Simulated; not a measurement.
# Localised basis functions on I-4 (COD entry) Al2CdS4, size series (56 atoms)

Aim: test how closely localised support functions follow the reference on I-4 (COD entry) Al2CdS4, size series (56 atoms), and at what cost. A setting counts as converged where the r.m.s. difference of forces stays under 1 % of the r.m.s. force.

Main program and level: unnamed code; Kohn-Sham DFT, PBE, PAW (set soft_2), plane waves.

Report form: the programs' logs are mostly left out.

## (1) Starting point

The cell holds 56 atoms: 16 Al, 8 Cd and 32 S. Its edges and angles: a = 11.128 Å, b = 11.128 Å, c = 10.320 Å, α = 90.0°, β = 90.0°, γ = 90.0°. It derives from Al2CdS4 (I-4, COD entry), repeated 2×2×1. I-4 (COD entry) Al2CdS4 (cell 5.564, 5.564, 10.32, 90, 90, 90), 2 x 2 x 1 conventional cells; every coordinate displaced by a Gaussian of 0.08 Å.

Before any run, some limits are plain. Sampling is at Γ alone, for a cell whose shortest periodic width is 10 Å.

## (2) Plane-wave single point

The first run uses the default basis; a harder plane-wave run follows as the reference for the support functions.

File input.yaml:

```yaml
crystal:
  lattice:
    - [11.128, 0.0, 0.0]
    - [0.0, 11.128, 0.0]
    - [0.0, 0.0, 10.32]
  atoms:
    - { symbol: Al, position: [0.00761, 0.25193, 0.2522] }
    - { symbol: Al, position: [0.24717, 0.99757, 0.75244] }
    - { symbol: Al, position: [0.01222, 0.00187, 0.98917] }
    - { symbol: Al, position: [0.24541, 0.24954, 0.48797] }
    - { symbol: Cd, position: [0.2492, 0.25611, 0.99757] }
    - { symbol: Cd, position: [0.99832, 0.99383, 0.50528] }
    - { symbol: S, position: [0.13999, 0.11753, 0.13036] }
    - { symbol: S, position: [0.38062, 0.38684, 0.11847] }
[... 44 atom lines left out ...]
    - { symbol: S, position: [0.88235, 0.85505, 0.62127] }
    - { symbol: S, position: [0.62338, 0.63919, 0.6215] }
    - { symbol: S, position: [0.86624, 0.62215, 0.35747] }
    - { symbol: S, position: [0.62715, 0.87359, 0.37121] }
kpoints:
  mp_grid: { grid: [1, 1, 1] }
hamiltonian:
  xc: pbe
scf:
  occupations: { method: gaussian, width: 0.05 }
output:
  forces: true
  stress: true
  populations: true
  dos:
    method: { smearing: { sigma: 0.08 } }
    de: 0.1
    projected: { site_lists: { Al: [Al], Cd: [Cd], S: [S] } }
  eigenvalues: true
  write_density: true
  write_potential: true
  volumetric_format: npy
```

Started as:

```bash
$ dft run input.yaml --threads 4 --pin off --max-ram 8192MiB --backend cpu --events-out ev --progress --plain --runs-dir out
```

Run time: 11 s. Hardware: 4 threads of Intel Xeon Platinum 8488C (Sapphire Rapids), shared host; peak memory 1.4 GiB; 39 s of CPU time.

The run gave:

```yaml
free_energy: -103546.6325 eV
free_energy_per_atom: -1849.0470 eV/atom
scf_cycles: 7
pressure: 0.8869 GPa
r_m_s_force_component: 1.165 eV/Å
longest_force: 4.465 eV/Å
fermi_energy: 5.958 eV
spacing_of_highest_filled_and_lowest_empty_level: 2.131 eV
spilling_of_the_projection: 0.008719
```

The r.m.s. force component of 1.2 eV/Å sets the scale for the differences below.

## (3) Plane waves at 750 eV (750 eV)

A harder cutoff gives the support functions a reference with less basis error.

input.yaml, the sections that differ from step 2:

```yaml
output:
  forces: true
  eigenvalues: true
basis:
  ecutwfc: "750 eV"
# crystal, kpoints, hamiltonian, scf: as in step 2
```

Elapsed: 16 s, on 4 threads; peak memory 2.6 GiB.

Forces differ from the reference by 0.13 meV/Å r.m.s., 0.011 % of their size, well within a tolerance of 1 %; the energy by -0.67 meV/atom.

## (4) Support functions medium

With localised support functions most steps grow linearly with size, though the diagonalisation grows faster unless the density matrix is cut; this run measures error and cost at this size. Besides, the program derives a nominal cutoff of 420 eV for this run, against the reference's 750.

This step: Kohn-Sham DFT, PBE, PAW (set soft_2), localised support functions (medium).

input.yaml, the sections that differ from step 3:

```yaml
scf:
  occupations: { method: gaussian, width: 0.05 }
  eigensolver: { kind: { support_functions: { accuracy: medium } } }
  max_iter: 150
output:
  forces: true
# crystal, kpoints, hamiltonian: as in step 3
# basis: removed
```

It took 66 s on 4 threads; peak memory 2.6 GiB; 4.2 min of CPU time.

The program notes that the band table was not solved further than the SCF left it and it switched symmetry off.

Keys that differ from the reference: basis.ecutwfc removed, support_functions.accuracy = "medium" and scf.max_iter = 150.

Forces differ from the reference by 0.21 meV/Å r.m.s., 0.018 % of their size, well within a tolerance of 1 %. It took 4.2 times the reference's time (shared host, so rough). The two runs also began from different starting densities, which bears on cycles and time.

## (5) Support functions low

This step: Kohn-Sham DFT, PBE, PAW (set soft_2), localised support functions (low).

input.yaml, the sections that differ from step 4:

```yaml
scf:
  occupations: { method: gaussian, width: 0.05 }
  eigensolver: { kind: { support_functions: { accuracy: low } } }
  max_iter: 150
# crystal, kpoints, hamiltonian, output: as in step 4
```

The job ended after 62 s (4 threads; peak memory 2.6 GiB; 4 min of CPU time).

Keys that differ from the reference: basis.ecutwfc removed, support_functions.accuracy = "low" and scf.max_iter = 150.

Forces differ from the reference by 0.26 meV/Å r.m.s., 0.022 % of their size, well within a tolerance of 1 %. It took 4.0 times the reference's time (shared host, so rough). The two runs also began from different starting densities, which bears on cycles and time.

## (6) Support functions high

The cell is solved in localised support functions. Besides, the program derives a nominal cutoff of 420 eV for this run, against the reference's 750.

This step: Kohn-Sham DFT, PBE, PAW (set soft_2), localised support functions (high).

input.yaml, the sections that differ from step 5:

```yaml
scf:
  occupations: { method: gaussian, width: 0.05 }
  eigensolver: { kind: { support_functions: { accuracy: high } } }
  max_iter: 150
# crystal, kpoints, hamiltonian, output: as in step 5
```

Wall time 2.8 min (4 threads); peak memory 4.2 GiB.

Keys that differ from the reference: basis.ecutwfc removed, support_functions.accuracy = "high" and scf.max_iter = 150.

Forces differ from the reference by 0.042 meV/Å r.m.s., 0.0036 % of their size, well within a tolerance of 1 %. It took 11 times the reference's time (shared host, so rough). The two runs also began from different starting densities, which bears on cycles and time.

## (7) Support functions medium, spacing 0.411 Å

The grid spacing sets how fine a wave the support functions can hold. Besides, the program derives a nominal cutoff of 420 eV for this run, against the reference's 750.

This step: Kohn-Sham DFT, PBE, PAW (set soft_2), localised support functions (medium).

input.yaml, the sections that differ from step 6:

```yaml
scf:
  occupations: { method: gaussian, width: 0.05 }
  eigensolver: { kind: { support_functions: { accuracy: medium, spacing: 0.411 } } }
  max_iter: 150
# crystal, kpoints, hamiltonian, output: as in step 6
```

It took 40 s on 4 threads; peak memory 1.5 GiB; 2.5 min of CPU time.

The program notes that the forces don't sum to zero within tolerance and the grid leaves an egg-box force.

Forces differ from the reference by 69 meV/Å r.m.s., 5.9 % of their size, far over a tolerance of 1 %; the energy by +79 meV/atom and the gap by +0.0064 eV. It took 2.5 times the reference's time (shared host, so rough). The two runs also began from different starting densities, which bears on cycles and time. The setting is coarser than the default on purpose.

## (8) Support functions medium, spacing 0.343 Å

input.yaml, the sections that differ from step 7:

```yaml
scf:
  occupations: { method: gaussian, width: 0.05 }
  eigensolver: { kind: { support_functions: { accuracy: medium, spacing: 0.343 } } }
  max_iter: 150
# crystal, kpoints, hamiltonian, output: as in step 7
```

Wall time 47 s (4 threads); peak memory 1.7 GiB; 3 min of CPU time.

Forces differ from the reference by 1.7 meV/Å r.m.s., 0.14 % of their size, well within a tolerance of 1 %; the energy by +1.8 meV/atom. It took 3.0 times the reference's time (shared host, so rough). The two runs also began from different starting densities, which bears on cycles and time. The setting is coarser than the default on purpose.

## (9) Support functions medium, spacing 0.297 Å

input.yaml, the sections that differ from step 8:

```yaml
scf:
  occupations: { method: gaussian, width: 0.05 }
  eigensolver: { kind: { support_functions: { accuracy: medium, spacing: 0.297 } } }
  max_iter: 150
# crystal, kpoints, hamiltonian, output: as in step 8
```

The job ended after 62 s (4 threads; peak memory 2.1 GiB; 3.9 min of CPU time).

Forces differ from the reference by 1.3 meV/Å r.m.s., 0.11 % of their size, well within a tolerance of 1 %; the energy by +0.11 meV/atom. It took 4.0 times the reference's time (shared host, so rough). The two runs also began from different starting densities, which bears on cycles and time. The setting is coarser than the default on purpose.

## (10) Support functions medium, spacing 0.263 Å

input.yaml, the sections that differ from step 9:

```yaml
scf:
  occupations: { method: gaussian, width: 0.05 }
  eigensolver: { kind: { support_functions: { accuracy: medium, spacing: 0.263 } } }
  max_iter: 150
# crystal, kpoints, hamiltonian, output: as in step 9
```

Wall time 70 s (4 threads); peak memory 2.3 GiB.

Keys that differ from the reference: basis.ecutwfc removed, support_functions.accuracy = "medium", support_functions.spacing = 0.263 and scf.max_iter = 150.

Forces differ from the reference by 0.27 meV/Å r.m.s., 0.023 % of their size, well within a tolerance of 1 %; the energy by -0.14 meV/atom. It took 4.5 times the reference's time (shared host, so rough). The two runs also began from different starting densities, which bears on cycles and time.

## (11) Support functions medium, spacing 0.206 Å

input.yaml, the sections that differ from step 10:

```yaml
scf:
  occupations: { method: gaussian, width: 0.05 }
  eigensolver: { kind: { support_functions: { accuracy: medium, spacing: 0.206 } } }
  max_iter: 150
# crystal, kpoints, hamiltonian, output: as in step 10
```

Run time: 87 s. Hardware: 4 threads; peak memory 3 GiB.

Keys that differ from the reference: basis.ecutwfc removed, support_functions.accuracy = "medium", support_functions.spacing = 0.206 and scf.max_iter = 150.

Forces differ from the reference by 0.19 meV/Å r.m.s., 0.016 % of their size, well within a tolerance of 1 %. It took 5.6 times the reference's time (shared host, so rough). The two runs also began from different starting densities, which bears on cycles and time.

## (12) Support functions medium, spacing 0.183 Å

input.yaml, the sections that differ from step 11:

```yaml
scf:
  occupations: { method: gaussian, width: 0.05 }
  eigensolver: { kind: { support_functions: { accuracy: medium, spacing: 0.183 } } }
  max_iter: 150
# crystal, kpoints, hamiltonian, output: as in step 11
```

Elapsed: 1.8 min, on 4 threads; peak memory 4.1 GiB; 7.1 min of CPU time.

Keys that differ from the reference: basis.ecutwfc removed, support_functions.accuracy = "medium", support_functions.spacing = 0.183 and scf.max_iter = 150.

Forces differ from the reference by 0.2 meV/Å r.m.s., 0.017 % of their size, well within a tolerance of 1 %. It took 7.0 times the reference's time (shared host, so rough). The two runs also began from different starting densities, which bears on cycles and time.

## (13) Cost against change

Each row is set against the plane-wave reference (Kohn-Sham DFT, PBE, PAW (set soft_2), plane waves; r.m.s. force component 1.16 eV/Å). Energies are set beside the reference only for runs with its functional, potentials and electron count. Times are for 4 threads of Intel Xeon Platinum 8488C (Sapphire Rapids), shared host. The reference's time includes the DOS, the stress and grids, which some other runs skip.

```csv
run,"Δ force, r.m.s. (meV/Å)",share of r.m.s. force (%),Δ energy (meV/atom),Δ gap (eV),cycles,time,host memory (GiB)
reference,-,-,-,-,7,11 s,1.4
plane waves at 750 eV (750 eV),0.127,0.0109,-0.666,2.0e-4,7,16 s,2.6
```

## (14) The ladder side by side

Each row is set against the run with plane waves at 750 eV (Kohn-Sham DFT, PBE, PAW (set soft_2), plane waves; r.m.s. force component 1.16 eV/Å). Energies are set beside the reference only for runs with its functional, potentials and electron count. Times are for 4 threads of Intel Xeon Platinum 8488C (Sapphire Rapids), shared host.

```csv
run,"Δ force, r.m.s. (meV/Å)",share of r.m.s. force (%),Δ energy (meV/atom),Δ gap (eV),cycles,time,host memory (GiB)
reference,-,-,-,-,7,16 s,2.6
support functions medium,0.208,0.0179,-0.023,3.0e-4,11,66 s,2.6
support functions low,0.258,0.0221,-0.023,7.0e-4,9,62 s,2.6
support functions high,0.042,0.0036,-0.0106,0,15,2.8 min,4.2
"support functions medium, spacing 0.411 Å",68.6,5.89,79.3,0.0064,10,40 s,1.5
"support functions medium, spacing 0.343 Å",1.68,0.144,1.78,7.0e-4,11,47 s,1.7
"support functions medium, spacing 0.297 Å",1.31,0.112,0.113,0,11,62 s,2.1
"support functions medium, spacing 0.263 Å",0.269,0.0231,-0.145,1.0e-4,11,70 s,2.3
"support functions medium, spacing 0.206 Å",0.187,0.016,-0.0156,2.0e-4,11,87 s,3.0
"support functions medium, spacing 0.183 Å",0.2,0.0172,-0.0391,3.0e-4,11,1.8 min,4.1
```

## (15) The first run in detail

The first run, on the default basis, asked for the full analyses, so its electronic structure is set out here.

Length of the force by element:

```csv
element,coordination,atoms,mean length of the force (eV/Å),spread,least,most
Al,all,16,1.60,1.01,0.244,4.47
Cd,all,8,0.992,0.433,0.531,1.88
S,all,32,2.11,0.752,0.532,3.59
```

Löwdin charges by element (they lack the spilled electrons, 0.062 e an atom on average):

```csv
element,coordination,atoms,mean charge (e),spread,least,most
Al,all,16,0.572,0.0214,0.544,0.612
Cd,all,8,1.35,0.0145,1.33,1.37
S,all,32,-0.515,0.0295,-0.585,-0.461
```

States in the cell by windows of 1 eV, zero at the Fermi level; the larger projections on atomic orbitals stand beside the total:

```csv
from (eV),to (eV),total,S p,Cd d,Al p,Al s,S s
-18,-15,0.0,0.0,0.0,0.0,0.0,0.0
-15,-14,2.0,0.0,0.0,0.1,0.4,1.4
-14,-13,36.6,0.4,1.1,4.7,2.6,26.7
-13,-12,23.4,0.2,1.1,3.1,0.4,18.3
-12,-11,2.0,0.0,0.1,0.2,0.0,1.6
-11,-10,0.0,0.0,0.0,0.0,0.0,0.0
-10,-9,4.7,0.4,4.0,0.1,0.1,0.1
-9,-8,75.3,3.7,68.9,0.8,0.5,1.3
-8,-7,0.0,0.0,0.0,0.0,0.0,0.0
-7,-6,17.2,10.0,0.5,1.0,4.6,0.5
-6,-5,19.0,11.3,0.5,1.3,2.9,1.0
-5,-4,31.5,22.2,0.7,4.9,0.9,1.2
-4,-3,42.9,33.5,0.8,5.6,0.8,1.0
-3,-2,46.3,40.3,1.1,2.8,0.1,0.7
-2,-1,34.4,31.5,0.8,0.9,0.1,0.4
-1,0,0.8,0.7,0.0,0.0,0.0,0.0
0,1,0.0,0.0,0.0,0.0,0.0,0.0
1,2,10.6,1.5,0.0,3.4,1.9,1.5
2,3,19.5,4.5,0.0,4.8,5.1,1.5
3,4,37.1,7.5,0.1,12.2,5.5,2.2
```

The curve was stored every 0.10 eV, coarse against its broadening of 0.08 eV, so these counts are rough.

The stored curve holds about 336 of the 400 electrons; the rest, give or take the few that broadening carries across the Fermi level, lie in deeper levels below its range.

The levels nearest the highest filled one (over half full), pooled over k-points and spins:

```csv
level less the highest filled one (eV),occupation
-0.393,2
-0.386,2
-0.328,2
-0.184,2
-0.161,2
0,2
2.13,0
2.64,0
2.80,0
2.90,0
2.99,0
2.99,0
```

Electrostatic potential energy in the ab plane at fractional z = 0.001, with atoms of Al and Cd within 0.2 Å of it. With pseudopotentials it is smooth inside the atoms' cores, unlike the true potential.

Ten even steps from '_' (-21 eV) to '@' (10 eV), each cell a mean:
```
==----**%%@@@@@@@@@@@@@@##==::==----**%%@@@@@@@@@@@@@@@@##==--
--==**%%@@@@@@@@@@@@@@@@%%##++====**%%@@@@@@@@@@@@@@@@@@%%##==
%%%%%%@@@@@@@@@@@@@@@@@@@@@@%%%%%%%%%%@@@@@@@@%%%%@@@@@@@@%%%%
@@@@@@@@@@%%##****##%%@@@@@@@@@@@@@@@@@@%%##++==++##%%@@@@@@@@
@@@@@@@@%%**--..__::++%%@@@@@@@@@@@@@@%%##--____..--##@@@@@@@@
@@@@@@@@%%==________--##@@@@@@@@@@@@@@%%++..______..**@@@@@@@@
@@@@@@@@%%++..______--##@@@@@@@@@@@@@@%%**::______--##@@@@@@@@
@@@@@@@@@@##==::::==##%%@@@@@@@@@@@@@@@@%%**==--==**%%@@@@@@@@
@@@@@@@@@@%%%%####%%%%@@@@@@@@@@@@@@@@@@@@%%%%%%%%@@@@@@@@@@@@
**##%%%%@@@@@@@@@@@@@@@@%%%%**++**##%%@@@@@@@@@@@@@@@@@@%%%%**
----++##@@@@@@@@@@@@@@@@%%++------==##%%@@@@@@@@@@@@@@@@##++--
**==--##%%@@@@@@@@@@@@@@##--==**++--**%%@@@@@@@@@@@@@@%%**--==
==----##@@@@@@@@@@@@@@@@##==--==----**@@@@@@@@@@@@@@@@%%##----
--==**%%@@@@@@@@@@@@@@%%%%##++====**%%@@@@@@@@@@@@@@@@@@%%**==
##%%%%%%@@@@@@@@%%@@@@%%%%%%%%%%%%%%@@@@@@@@@@@@@@@@@@@@@@%%%%
@@@@@@@@%%%%**++++**%%%%@@@@@@@@@@@@@@@@@@%%##****##%%@@@@@@@@
@@@@@@@@%%++..____..++%%@@@@@@@@@@@@@@@@%%++::__..--##%%@@@@@@
@@@@@@@@%%--________--%%@@@@@@@@@@@@@@@@##::________++%%@@@@@@
@@@@@@@@%%==..____..==%%@@@@@@@@@@@@@@@@##--______..++%%@@@@@@
@@@@@@@@%%##++----++##%%@@@@@@@@@@@@@@@@%%**--::::==##%%@@@@@@
@@@@@@@@@@%%%%%%%%%%@@@@@@@@%%%%%%@@@@@@@@%%%%####%%%%%%@@@@@@
****##%%@@@@@@@@@@@@@@@@%%%%**++++##%%@@@@@@@@@@@@@@@@@@%%%%**
----==##%%@@@@@@@@@@@@@@%%++--------**%%@@@@@@@@@@@@@@@@%%++--
**==::**%%@@@@@@@@@@@@@@##----**++::++%%@@@@@@@@@@@@@@@@##----
```
Columns run along a (11.1 Å; values clipped at the 3rd and 97th percentile), rows up along b (11.1 Å). Atoms in or near the plane, at fractional coordinates: Al at (0.01, 0.00), Cd at (0.25, 0.26), Al at (0.01, 0.50), Cd at (0.25, 0.75), Al at (0.50, 0.01), Cd at (0.76, 0.25), Al at (0.49, 0.50), Cd at (0.75, 0.76).

(Continued in part 2 of 2.)

[Logs are printed without paths, hosts, clocks, repeated set-up lines and the standing remarks that a program may print on its own settings, such as how far it seeks lower states.]

[Hosts, paths, dates, database ids (printed as entryN), source tags and the programs' standing remarks are cut or masked in the printed files.]
